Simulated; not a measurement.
**Te2Rh (model structure) sheet: optical absorption**

A sheet has no bulk dielectric constant, so the results for Te2Rh (model structure) are given per area. The structure is a model built here, which may or may not match a known phase.

Method: DFT, PBE, plane-wave PAW, default files, scalar-relativistic, independent-particle optical response without local fields.

Most raw output is cut from this account.

### Step 1. Starting point

The cell holds 3 atoms: 2 Te and 1 Rh. Cell: a = 3.892 Å, b = 3.892 Å, c = 29.288 Å, α = 90.0°, β = 90.0°, γ = 120.0°. All Co replaced by Rh in a single layer of CoTe2. Vacuum lies along c. The height across the vacuum is the one that the program set for its solve, not the one typed.

### Step 2. Relaxation

Spectra hang on bond lengths, so the cell is first brought to its minimum.

This step: DFT, PBE, plane-wave PAW, default files, scalar-relativistic, relaxation.

Contents of input.yaml:

```yaml
crystal:
  lattice:
    - [3.89195363, 0.0, 0.0]
    - [-1.94597681, 3.37053071, 0.0]
    - [0.0, 0.0, 18.64931813]
  atoms:
    - { symbol: Te, position: [0.0, 0.0, 0.57357424] }
    - { symbol: Te, position: [0.66666667, 0.33333333, 0.42642576] }
    - { symbol: Rh, position: [0.33333333, 0.66666667, 0.5] }
  periodic: [true, true, false]
kpoints:
  mp_grid: { grid: [8, 8, 1] }
scf:
  occupations: { method: fermi_dirac, width: 0.05 }
hamiltonian:
  xc: pbe
  pseudopotentials: { kind: paw }
output:
  forces: true
  stress: true
relax:
  f_tol: 0.02
  max_steps: 50
  cell: {}
```

The run is started by

```console
$ dft run input.yaml --threads 4 --pin off --max-ram 8192MiB --backend cpu --events-out ev --progress --plain --runs-dir out
```

Run time: 9.9 s. Hardware: 4 threads of Intel Xeon Platinum 8488C (Sapphire Rapids), shared host; peak memory 0.79 GiB.

With the open boundary the program solves in a cell lengthened to 29.3 Å along the normal; volumes below are of that cell.

Step by step:

```
step  energy less that of the first step (eV)  largest force component (eV/Å)  volume (Å³)
   1                                   0.0000                          0.5267       384.20
   2                                   0.0041                          0.6185       384.15
   3                                  -0.0493                          0.0894       381.86
   4                                  -0.0557                          0.3596       368.22
   5                                  -0.0710                          0.0255       366.70
   6                                  -0.0712                          0.0000       366.23
   7                                  -0.0713                          0.0006       365.47
  8*                                  -0.0702                          0.0007       365.47
```

Relaxation steps marked * repeat the geometry before them on a plane-wave basis chosen anew for their cell, so energy and pressure can jump there. Relaxation step 2 was tried and not accepted.

Forces are held to the 12 operations that the run works with; a distortion that breaks them can't arise in this run.

```
cell as run  before  after  change
      a (Å)   3.892  3.796  -2.5 %
      b (Å)   3.892  3.796  -2.5 %
```

The atoms that moved most (Å, along periodic axes as changes of fractional coordinates times the final cell, across vacuum about the mean position):

```
atom     dx     dy      dz  length
 Te1  0.000  0.000   0.144   0.144
 Te2  0.000  0.000  -0.144   0.144
```

The relaxed structure:

```xyz
3
Lattice="3.7959 0.0000 0.0000 -1.8979 3.2873 0.0000 0.0000 0.0000 29.2884" Properties=species:S:1:pos:R:3
Te    0.0000    0.0000   10.8412
Te    1.8979    1.0958    7.8081
Rh    0.0000    2.1915    9.3247
```

The relaxation ends with a largest force component of 7.3e-4 eV/Å.

### Step 3. Ground state and bands

The self-consistent density comes first; it also tells whether there is a gap, which decides the occupations and the need for a Drude term.

This step: DFT, PBE, plane-wave PAW, default files, scalar-relativistic, ground state.

The cell differs from the one that the last finished run ended in (c 29.288 → 18.030 Å).

Contents of input.yaml:

```yaml
crystal:
  lattice:
    - [3.7958624413, -2.8e-09, 0.0]
    - [-1.8979312182, 3.2873133048, 0.0]
    - [0.0, 0.0, 18.03]
  atoms:
    - { symbol: Te, position: [0.0, 0.0, 0.5841103743] }
    - { symbol: Te, position: [0.6666666667, 0.3333333333, 0.4158896257] }
    - { symbol: Rh, position: [0.3333333333, 0.6666666667, 0.5] }
kpoints:
  mp_grid: { grid: [8, 8, 1] }
  band_path:
    path:
      - [0.0, 0.0, 0.0]
      - [0.5, 0.0, 0.0]
      - [0.33333333, 0.33333333, 0.0]
      - [0.0, 0.0, 0.0]
    npoints: 20
scf:
  occupations: { method: fermi_dirac, width: 0.05 }
  n_extra_bands: 7
hamiltonian:
  xc: pbe
  pseudopotentials: { kind: paw }
output:
  forces: true
  stress: true
  populations: true
  write_bands: true
  write_density: true
  write_potential: true
  elf: true
  volumetric_format: npy
```

The job ended after 2.6 s (4 threads; peak memory 0.67 GiB; 9.3 s of CPU time).

Numbers from this step:

* free energy: -20363.6524 eV
* Fermi energy: 0.6379 eV
* electrons: 49
* symmetry operations: 12
* gap on the path: 0 eV

There are states at the Fermi level within the smearing, so the occupations stay smeared and the carriers get a Drude term.

The electronic bands at the labelled points (eV, zero at the Fermi level; # counts the bands kept):

```
  point     #8     #9    #10    #11   #12   #13   #14   #15
      Γ  -1.01  -0.79   0.90   0.90  3.05  3.05  4.25  4.68
halfway  -1.55  -0.56  -0.21   0.33  1.37  2.55  5.05  5.33
      M  -1.56  -1.39  -1.09  -0.96  2.27  2.54  4.49  5.42
halfway  -1.98  -1.35  -0.88  -0.60  1.53  2.09  5.21  6.17
      K  -2.51  -1.48  -0.60  -0.60  1.49  1.49  5.34  6.83
halfway  -1.47  -0.79  -0.31   0.12  1.43  1.99  5.43  5.52
      Γ  -1.01  -0.79   0.90   0.90  3.05  3.05  4.25  4.68
```

Valence density in the ca plane at fractional y = 0.000, with atoms of Te within 0.2 Å of it. It is the smooth field of the valence electrons, not physical close to the nuclei.

Ten steps, logarithmic in the rise over the least value, from '0' (0 e/Å³) to '9' (13 e/Å³), each cell a mean:
```
00000000000000000000011369963100000000000000
00000000000000000111112245532100000000000000
00000000000000001122222222221000000000000000
00000000000000001223222221110000000000000000
00000000000000011233333211100000000000000000
00000000000000001222222222210000000000000000
00000000000000001111112233321000000000000000
00000000000000000001111357752100000000000000
00000000000000000000011379973100000000000000
```
Atoms in or near the plane, at fractional coordinates: Te at (0.58, 0.00).

Electrostatic potential energy in the ca plane at fractional y = 0.000, with atoms of Te within 0.2 Å of it. With pseudopotentials it is smooth inside the atoms' cores, unlike the true potential.

Values in units of 1e0 eV, 5 rows by 16 columns, each cell a mean:
```
 5.6  5.6  5.6  5.6  5.6  5.0  3.7  3.9 -4.5 -1.5 -2.2  5.4  5.6  5.6  5.6  5.6
 5.6  5.6  5.6  5.6  5.6  4.3 -0.8  0.2 -0.3 -3.4  3.2  5.5  5.6  5.6  5.6  5.6
 5.6  5.6  5.6  5.6  5.6  3.9 -5.0 -3.1 -0.3  3.0  4.7  5.5  5.6  5.6  5.6  5.6
 5.6  5.6  5.6  5.6  5.6  4.6  0.8  1.6 -1.2 -6.5  1.9  5.5  5.6  5.6  5.6  5.6
 5.6  5.6  5.6  5.6  5.6  5.0  4.1  4.2 -4.7  2.6 -3.0  5.4  5.6  5.6  5.6  5.6
```
Atoms in or near the plane, at fractional coordinates: Te at (0.58, 0.00).

### Step 4. Spectrum

With the density converged, the vertical transitions are summed over the zone.

This step: DFT, PBE, plane-wave PAW, default files, scalar-relativistic, independent-particle optical response without local fields.

input.yaml, the sections that differ from step 3:

```yaml
kpoints:
  mp_grid: { grid: [11, 11, 1] }
scf:
  occupations: { method: fermi_dirac, width: 0.05 }
output:
  optics:
    e_range: [0, 20]
    de: 0.05
    sigma: 0.15
    drude_damping: 0.1
    nscf_kmesh: { grid: [21, 21, 1] }
    bands: { spectra_wanted_up_to: 20 }
# crystal, hamiltonian: as in step 3
```

It took 33 s on 4 threads; peak memory 1.9 GiB.

This step gave:

- strongest absorbance peak: 1.942 eV
- peak absorbance: 19.59 %
- bands summed: 108
- spectra valid up to: 28.32 eV
- program's estimate of the k-sum error in Im epsilon: 0.14 %
- electrons in the f-sum: 32.72

The absorbance of the free sheet, E ∥ x or y has structure finer than the step of the table below, so its rows give means over 1 eV, whole bins alone (the curve runs from 0.3 to 20 eV). Peaks (eV: height): 0.4: 6.59, 1.9: 19.6, 2.6: 15.1, 4.1: 9.62, 5.3: 12.9, 9.3: 12.6.

The absorbance of the free sheet, E ∥ x or y by photon energy; means over each step:

```
photon energy (eV)  absorbance of the free sheet, E ∥ x or y (%)
                 1                                          4.90
                 2                                          14.5
                 3                                          12.4
                 4                                          7.51
                 5                                          8.05
                 6                                          10.2
                 7                                          6.36
                 8                                          8.73
                 9                                          10.3
                10                                          10.5
                11                                          8.89
                12                                          7.38
                13                                          6.22
                14                                          5.09
                15                                          4.26
                16                                          3.58
                17                                          2.89
                18                                          2.94
                19                                          2.86
```

The Im polarisability per area, E ∥ x or y has structure finer than the step of the table below, so its rows give means over 0.5 eV, whole bins alone (the curve runs from 0.3 to 20 eV). Peaks (eV: height): 1.90: 20.1, 5.30: 4.38.

The Im polarisability per area, E ∥ x or y by photon energy; means over each step:

```
photon energy (eV)  Im polarisability per area, E ∥ x or y (Å)
               1.0                                        6.59
               1.5                                        10.3
               2.0                                        16.3
               2.5                                        10.1
               3.0                                        7.37
               3.5                                        4.89
               4.0                                        3.53
               4.5                                        1.45
               5.0                                        2.78
               5.5                                        3.88
               6.0                                        2.83
               6.5                                        2.40
               7.0                                        1.42
               7.5                                        1.50
               8.0                                        1.95
               8.5                                        1.89
               9.0                                        1.94
               9.5                                        2.18
              10.0                                        1.85
              10.5                                        1.65
              11.0                                        1.38
              11.5                                        1.20
              12.0                                        1.05
              12.5                                       0.896
              13.0                                       0.826
              13.5                                       0.705
              14.0                                       0.606
              14.5                                       0.515
              15.0                                       0.455
              15.5                                       0.448
              16.0                                       0.352
              16.5                                       0.307
              17.0                                       0.278
              17.5                                       0.266
              18.0                                       0.270
              18.5                                       0.252
              19.0                                       0.248
              19.5                                       0.215
```

Table of Re polarisability per area, E ∥ x or y by photon energy:

```
photon energy (eV)  Re polarisability per area, E ∥ x or y (Å)
               0.5                                       -10.2
               1.0                                        2.68
               1.5                                        10.7
               2.0                                       -1.19
               2.5                                      -0.425
               3.0                                       -3.67
               3.5                                       -3.08
               4.0                                       -1.62
               4.5                                       -1.40
               5.0                                        1.16
               5.5                                       -1.04
               6.0                                      -0.886
               6.5                                       -1.79
               7.0                                       -1.09
               7.5                                      -0.168
               8.0                                      -0.137
               8.5                                      -0.539
               9.0                                      -0.158
               9.5                                      -0.894
              10.0                                       -1.12
              10.5                                       -1.14
              11.0                                       -1.10
              11.5                                       -1.16
              12.0                                       -1.04
              12.5                                       -1.11
              13.0                                      -0.958
              13.5                                      -0.987
              14.0                                      -0.951
              14.5                                      -0.872
              15.0                                      -0.817
              15.5                                      -0.768
              16.0                                      -0.738
              16.5                                      -0.683
              17.0                                      -0.602
              17.5                                      -0.540
              18.0                                      -0.531
              18.5                                      -0.490
              19.0                                      -0.487
              19.5                                      -0.475
              20.0                                      -0.449
```

### Step 5. What came out

```yaml
gap_on_the_path: 0 eV
strongest_absorbance_peak: 1.94 eV
peak_absorbance: 19.6 %
```

**Reading.** At this level (PBE, independent particles) the Te2Rh sheet is metallic or nearly so and absorbs 12.3 % of green light at normal incidence. In the base run the highest peak of the absorbance, the carriers’ rise at the lowest energies apart, is 19.6 % of normally incident light, at 1.94 eV (E ∥ x, up to 20 eV). The carriers' damping of 0.1 eV is typed, not computed; it shapes the response at the lowest energies. Spin-orbit coupling is left out although heavy atoms are present. In the base run the cell is 18.0 Å high, and the in-plane polarisability is (ε − 1) times that height over 4π; a run in another cell uses its own height. The Fermi-Dirac width of 0.05 eV acts as an electron temperature of 580 K in the carriers' term.

[Logs are printed without paths, hosts, clocks, repeated set-up lines and the standing remarks that a program may print on its own settings, such as how far it seeks lower states.]

[Hosts, paths, dates, database ids (printed as entryN), source tags and the programs' standing remarks are cut or masked in the printed files.]
